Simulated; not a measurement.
## B_Al in AlBO3 (R-3c), charge +1

How does the lattice of AlBO3 (R-3c) respond to B_Al at charge +1, and which states lie at the filling edge? The model is a cell of 80 host atoms with 1 Al taken out and 1 B put in.

Main program and level: unnamed code; plane-wave PAW DFT, PBEsol and HSE06; relaxation and single points of a defect supercell at fixed charge in a uniform background.

Report form: the programs' logs are mostly left out.

In doubt: the hybrid run may have settled on a false gap or state (step 3), so the values of those runs are not to be relied on.

## Step 1: The structure

The cell holds 80 atoms: 15 Al, 17 B and 48 O. Cell: a = 10.516 Å, b = 10.516 Å, c = 10.516 Å, α = 50.4°, β = 50.4°, γ = 50.4°. It derives from AlBO3 (space group R-3c). Nearest the centre at fractional (0.500, 0.500, 0.500): B71 at 0.00 Å, O30 at 1.93 Å, O45 at 1.93 Å, O16 at 1.93 Å, O57 at 1.93 Å, O38 at 1.93 Å, O69 at 1.93 Å, B53 at 2.83 Å. The cell carries charge +1.

Screening for the image-charge correction: ε∞ = (3.35, 3.35, 3.06), ε0 = (8.63, 8.63, 8.51), computed on the host (DFPT, PBEsol).

The cell's shortest repeat is 9.0 Å.

Spin is on, and the cell's moment is fixed at 1 μB.

## Step 2: Geometry, PBEsol

Random displacements of about 0.05 Å break the site symmetry at the start, so that the relaxation can reach a distorted minimum if there is one. Forces are taken at one point at (¼, ¼, ¼). The cell holds 1 electron fewer than the neutral one, with a uniform background that keeps it neutral on the whole. The electron count is odd, so at least one spin is unpaired; this run locks the moment at 1 μB.

qp1_M1.relax/input.yaml

```yaml
crystal:
  lattice:
    - [2.23765212, 1.29190906, 4.57913253]
    - [-2.23765212, 1.29190906, 4.57913253]
    - [0.0, -2.58381811, 4.57913253]
  atoms:
    - { symbol: Al, position: [0.0, 0.0, 0.0] }
    - { symbol: Al, position: [0.5, 0.5, 0.5] }
    - { symbol: B, position: [0.25, 0.25, 0.25] }
    - { symbol: B, position: [0.75, 0.75, 0.75] }
    - { symbol: O, position: [0.25, 0.941263, 0.558737] }
    - { symbol: O, position: [0.941263, 0.558737, 0.25] }
    - { symbol: O, position: [0.441263, 0.75, 0.058737] }
    - { symbol: O, position: [0.75, 0.058737, 0.441263] }
    - { symbol: O, position: [0.058737, 0.441263, 0.75] }
    - { symbol: O, position: [0.558737, 0.25, 0.941263] }
  supercell: [2, 2, 2]
  defects: [{ substitution: { at: 70, symbol: B } }]
total_charge: 1
basis:
  ecutwfc: 420
  xc_grid: 2
hamiltonian:
  xc: pbesol
kpoints:
  mp_grid: { grid: [1, 1, 1], shift: [0.25, 0.25, 0.25] }
magnetization:
  spin_polarized: true
  initial_magnetization: 1
  spin_locking: { lock_magnetization: hard }
scf:
  occupations: { method: fixed }
  max_iter: 80
output:
  forces: true
  charged_corrections:
    epsilon: [3.35, 3.35, 3.06]
    static_epsilon: [8.63, 8.63, 8.51]
    defect_position: [0.5, 0.5, 0.5]
relax:
  f_tol: 0.02
  max_steps: 60
  random_displacement: { amplitude: 0.05, seed: 1301 }
checkpoint:
  write: "../qp1_M1.relax.run"
  compress: false
  write_wavefunctions: true
  write_every: 100000
```

The run is started by

```console
dft run input.yaml --threads 32 --pin off --max-ram 84787MiB --backend cuda --events-out ev --progress --plain --runs-dir out --max-vram 78GiB
```

The job ended after 12 s (1 × NVIDIA GB200 with 32 threads of Arm Neoverse V2, shared host; peak memory 1.5 GiB).

Step by step:

```
step  energy less that of the first step (eV)  largest force component (eV/Å)
   1                                   0.0000                          3.2311
   2                                  -2.0414                          1.5499
   3                                  -3.0499                          0.6357
   4                                  -3.4035                          0.5490
   5                                  -3.6030                          1.1164
   6                                  -3.7337                          0.7912
   7                                  -3.9126                          0.4784
   8                                  -3.9619                          0.3299
   9                                  -3.9796                          0.3200
  10                                  -3.9882                          0.0787
  11                                  -3.9889                          0.0456
  12                                  -3.9891                          0.0105
```

The atoms that moved most (Å, from the sites as typed, ahead of the random displacement, the mean shift of all atoms taken out):

```
atom      dx      dy      dz  length
 B71   0.788   0.106  -0.329   0.860
 O57  -0.081   0.071  -0.237   0.260
 O16   0.066   0.158   0.122   0.211
 O38  -0.065  -0.061   0.123   0.152
 O69  -0.052   0.072   0.114   0.145
Al42   0.075   0.015  -0.085   0.114
 O30  -0.036   0.004  -0.108   0.113
 O45   0.027  -0.088   0.054   0.107
```

The largest force component ends at 0.0105 eV/Å, within the tolerance of 0.02 eV/Å. The energy fell by 3.99 eV, counted from the randomly displaced start.

Neighbours of B71 at the end:

```
atom  distance (Å)
 O57         1.412
 O45         1.417
 O16         1.427
 B53         2.231
 O50         2.382
 B44         2.384
 O30         2.551
 O69         2.642
 B63         2.668
```

Among the atoms that came to bonding distance: O16–B71 1.43 Å (from 1.93); O45–B71 1.42 Å (from 1.93); O57–B71 1.41 Å (from 1.93).

## Step 3: Relaxation, HSE06

A change of functional changes the forces, most of all where a carrier localises, so the structure is relaxed again under HSE06.

The sampling is now the zone centre alone.

qp1_M1.hrelax/input.yaml

```yaml
crystal:
  checkpoint: "../qp1_M1.relax.run"
  host: checkpoint
total_charge: 1
basis:
  ecutwfc: 420
  xc_grid: 2
hamiltonian:
  xc: hse06
kpoints:
  mp_grid: { grid: [1, 1, 1] }
magnetization:
  spin_polarized: true
  initial_magnetization: 1
  spin_locking: { lock_magnetization: hard }
scf:
  occupations: { method: fixed }
  max_iter: 80
output:
  forces: true
  charged_corrections:
    epsilon: [3.35, 3.35, 3.06]
    static_epsilon: [8.63, 8.63, 8.51]
    defect_position: [0.5, 0.5, 0.5]
relax:
  f_tol: 0.03
  max_steps: 40
  escape_saddle: false
checkpoint:
  read: "../qp1_M1.relax.run"
  write: "../qp1_M1.hrelax.run"
  compress: false
  write_wavefunctions: true
  write_every: 100000
```

Wall time 68 s (1 × NVIDIA GB200 with 32 threads); peak memory 1.8 GiB.

Relaxation path:

```
step  energy less that of the first step (eV)  largest force component (eV/Å)
   1                                   0.0000                          0.9326
   2                                  -0.0896                          0.5325
   3                                  -0.1245                          0.1250
   4                                  -0.1316                          0.1635
   5                                  -0.1381                          0.2372
   6                                  -0.1462                          0.5756
   7                                  -0.1620                          0.4845
   8                                  -0.0611                          0.9978
   9                                  -0.2037                          0.2333
  10                                  -0.2001                          0.3406
  11                                  -0.2124                          0.0424
  12                                  -0.2124                          0.0404
  13                                  -0.2128                          0.0099
```

Relaxation steps 8, 10 were tried and not accepted.

The atoms that moved most (Å):

```
atom      dx      dy      dz  length
 B24  -0.090  -0.009  -0.004   0.091
Al62   0.041   0.042   0.061   0.085
 B71   0.053   0.008  -0.031   0.061
 O69  -0.047   0.021  -0.019   0.055
 O36   0.015   0.019  -0.046   0.052
Al32   0.013  -0.035  -0.016   0.040
 O26   0.016  -0.006   0.034   0.038
 B14  -0.031   0.017   0.009   0.036
```

The largest force component ends at 0.0099 eV/Å, within the tolerance of 0.03 eV/Å. The energy fell by 0.21 eV.

Neighbours of B71 at the end:

```
atom  distance (Å)
 O57         1.394
 O45         1.408
 O16         1.412
 B53         2.198
 O50         2.325
 B44         2.366
 O30         2.620
 B63         2.672
 O69         2.720
```

## Step 4: Single point

This run also reports how far each state near the gap is spread, and the spin density at the nuclei.

qp1_M1.hyb/input.yaml

```yaml
crystal:
  checkpoint: "../qp1_M1.hrelax.run"
  host: checkpoint
total_charge: 1
basis:
  ecutwfc: 420
  xc_grid: 2
hamiltonian:
  xc: hse06
kpoints:
  mp_grid: { grid: [1, 1, 1] }
magnetization:
  spin_polarized: true
  initial_magnetization: 1
  spin_locking: { lock_magnetization: hard }
scf:
  occupations: { method: fixed }
  max_iter: 80
output:
  forces: true
  charged_corrections:
    epsilon: [3.35, 3.35, 3.06]
    static_epsilon: [8.63, 8.63, 8.51]
    defect_position: [0.5, 0.5, 0.5]
  eigenvalues: true
  eigenstates: { localisation: true }
  efg: {}
checkpoint:
  read: "../qp1_M1.hrelax.run"
  write: "../qp1_M1.hyb.run"
  compress: false
  write_wavefunctions: false
  write_every: 100000
```

The job ended after 11 s (1 × NVIDIA GB200 with 32 threads; peak memory 2 GiB; 95 s of CPU time).

States next to the filling edge at the first k-point, on the run's own zero (eigenstates.tsv). The participation number counts the atoms that a state is spread over, of 80; bands count from 0.

```
spin  band  energy (eV)  occupation  participation  largest share on  share
down   185        5.534        1.00           16.2               O30   0.16
down   186        5.604        1.00           26.9               O40   0.09
down   187        5.760        1.00           13.7                O7   0.18
down   188        5.775        1.00           17.2               O76   0.15
down   189        6.066        1.00            5.1               O30   0.41
down   190        6.112        1.00            5.6               O38   0.39
down   191        7.535        0.00            2.2               O69   0.67
down   192       13.321        0.00            4.0               B71   0.48
down   193       13.964        0.00           26.1               B63   0.12
down   194       14.215        0.00           67.4              Al12   0.04
down   195       14.289        0.00           21.9               B63   0.15
  up   186        5.521        1.00           15.9               O30   0.15
  up   187        5.585        1.00           27.0               O59   0.07
  up   188        5.685        1.00           11.5                O7   0.22
  up   189        5.772        1.00           10.3               O76   0.25
  up   190        6.019        1.00            4.8               O38   0.42
  up   191        6.077        1.00            4.5               O30   0.45
  up   192       13.314        0.00            4.0               B71   0.48
  up   193       13.964        0.00           26.3               B63   0.12
  up   194       14.208        0.00           68.5              Al12   0.04
  up   195       14.287        0.00           21.3               B63   0.16
  up   196       14.341        0.00           17.0               B44   0.19
```

Under HSE06 at the zone centre alone, the highest filled state is spin down, spread over 6 of 80 atoms, and the lowest empty one, 1.42 eV above it, is spin down, spread over 2 of 80 atoms.

The largest moments in the atoms' spheres: O69 0.50, O36 0.04, O8 0.04, O38 0.03, O26 0.03, O67 0.02 μB.

Contact couplings A = (2/3) μ0 ge μB gN μN ρs / (2S h), for each element's most abundant magnetic isotope:

```
atom  isotope  distance from the centre (Å)  contact spin density (e/Å³)  A (MHz)
 O69      17O                          2.09                        0.629    -56.5
 B24      11B                          2.92                       -0.120    -25.5
Al62     27Al                          3.56                      -0.0868    -15.0
 O38      17O                          2.07                        0.118    -10.6
 O36      17O                          3.69                       0.0732     -6.6
 O67      17O                          4.20                       0.0675     -6.1
 O26      17O                          3.07                       0.0558     -5.0
Al32     27Al                          3.47                      -0.0242     -4.2
 Al2     27Al                          5.63                      -0.0213     -3.7
  O8      17O                          4.05                       0.0188     -1.7
```

From the caveats of place-levels on the HSE06 run of this state at the zone centre alone, each cut to its opening words:

- charge +1 (1 μB): how wide its charge is, is not read beside other atoms or cores, and a band state would take no correction
- charge +1 (1 μB): its only k-point is the zone centre, where a defect's energies can be off by tenths of an eV or more
- charge +1 (1 μB): the far atoms show a dipole or second moment of the defect's charge, for which the correction takes or leaves out 0.167 eV: further moments aren't read, and [...]
- charge +1 (1 μB): its displacements don't fall off away from the defect: farther atoms stand 0.03 Å off the host's places
- charge +1 (1 μB): flagged: stability check not made

## Step 5: Summary of results

```yaml
charge: +1
total_moment: 1.00 μB, locked in the input
energy_gained_in_the_first_finished_relaxation_of_this_state_as_set_up: 3.99 eV, from the randomly displaced start
largest_displacement_from_the_ideal_sites_hse06: 0.93 Å, counted against the far atoms
neighbours_of_b71_hse06: O 1.39, O 1.41, O 1.41, B 2.20, O 2.32, B 2.37 Å
correction_by_place_levels_image_charge_and_alignment_hse06: 0.07 eV
move_of_b71_off_its_site: 0.93 Å
highest_filled_state_at_the_first_k_point: spin down, spread over 6 of 80 atoms
lowest_empty_state_at_the_first_k_point: 1.42 eV above it, spin down, spread over 2 of 80 atoms
largest_moment_in_an_atom_s_sphere: 0.50 μB on O69, 2.1 Å from the centre
largest_contact_hyperfine_coupling: -57 MHz (17O, O69)
```

**Reading.** At charge +1 the cell relaxes by 3.99 eV from its start (a figure that depends in part on that start) in its first finished relaxation; after the last one (HSE06) atoms stand up to 0.93 Å from the ideal sites; at the first k-point the highest filled state is spread over 6 of 80 atoms and the lowest empty one lies 1.42 eV above it. place-levels (HSE06) holds charge +1 at 1 μB, and puts (+1/0) at 0.49 eV above the valence top, with a gap of 7.95 eV. The energy fell by 3.989 eV from the randomly displaced start; against the sites as typed, B71 ends farthest off, by 0.86 Å, once the mean shift is taken out. B71 ends 0.86 Å from where it was put, so the defect's name tells the start alone. Under HSE06, first to last step the energy falls by 0.213 eV; the largest move, 0.09 Å, is that of B24. What this leaves open: sampling at the zone centre alone can move energies of charged and open-shell states by tenths of an eV or more in cells of this size; the images are only 9.0 Å apart.

[Logs are printed without paths, hosts, clocks, repeated set-up lines and the standing remarks that a program may print on its own settings, such as how far it seeks lower states.]

[Hosts, paths, dates, database ids (printed as entryN), source tags and the programs' standing remarks are cut or masked in the printed files.]

[A defect's name tells the site on which it was built; relaxed atoms can leave that site.]

[For some hosts the program warned that the k-mesh of the response run may be too coarse for force constants and the static dielectric constant; such warnings are not shown here.]
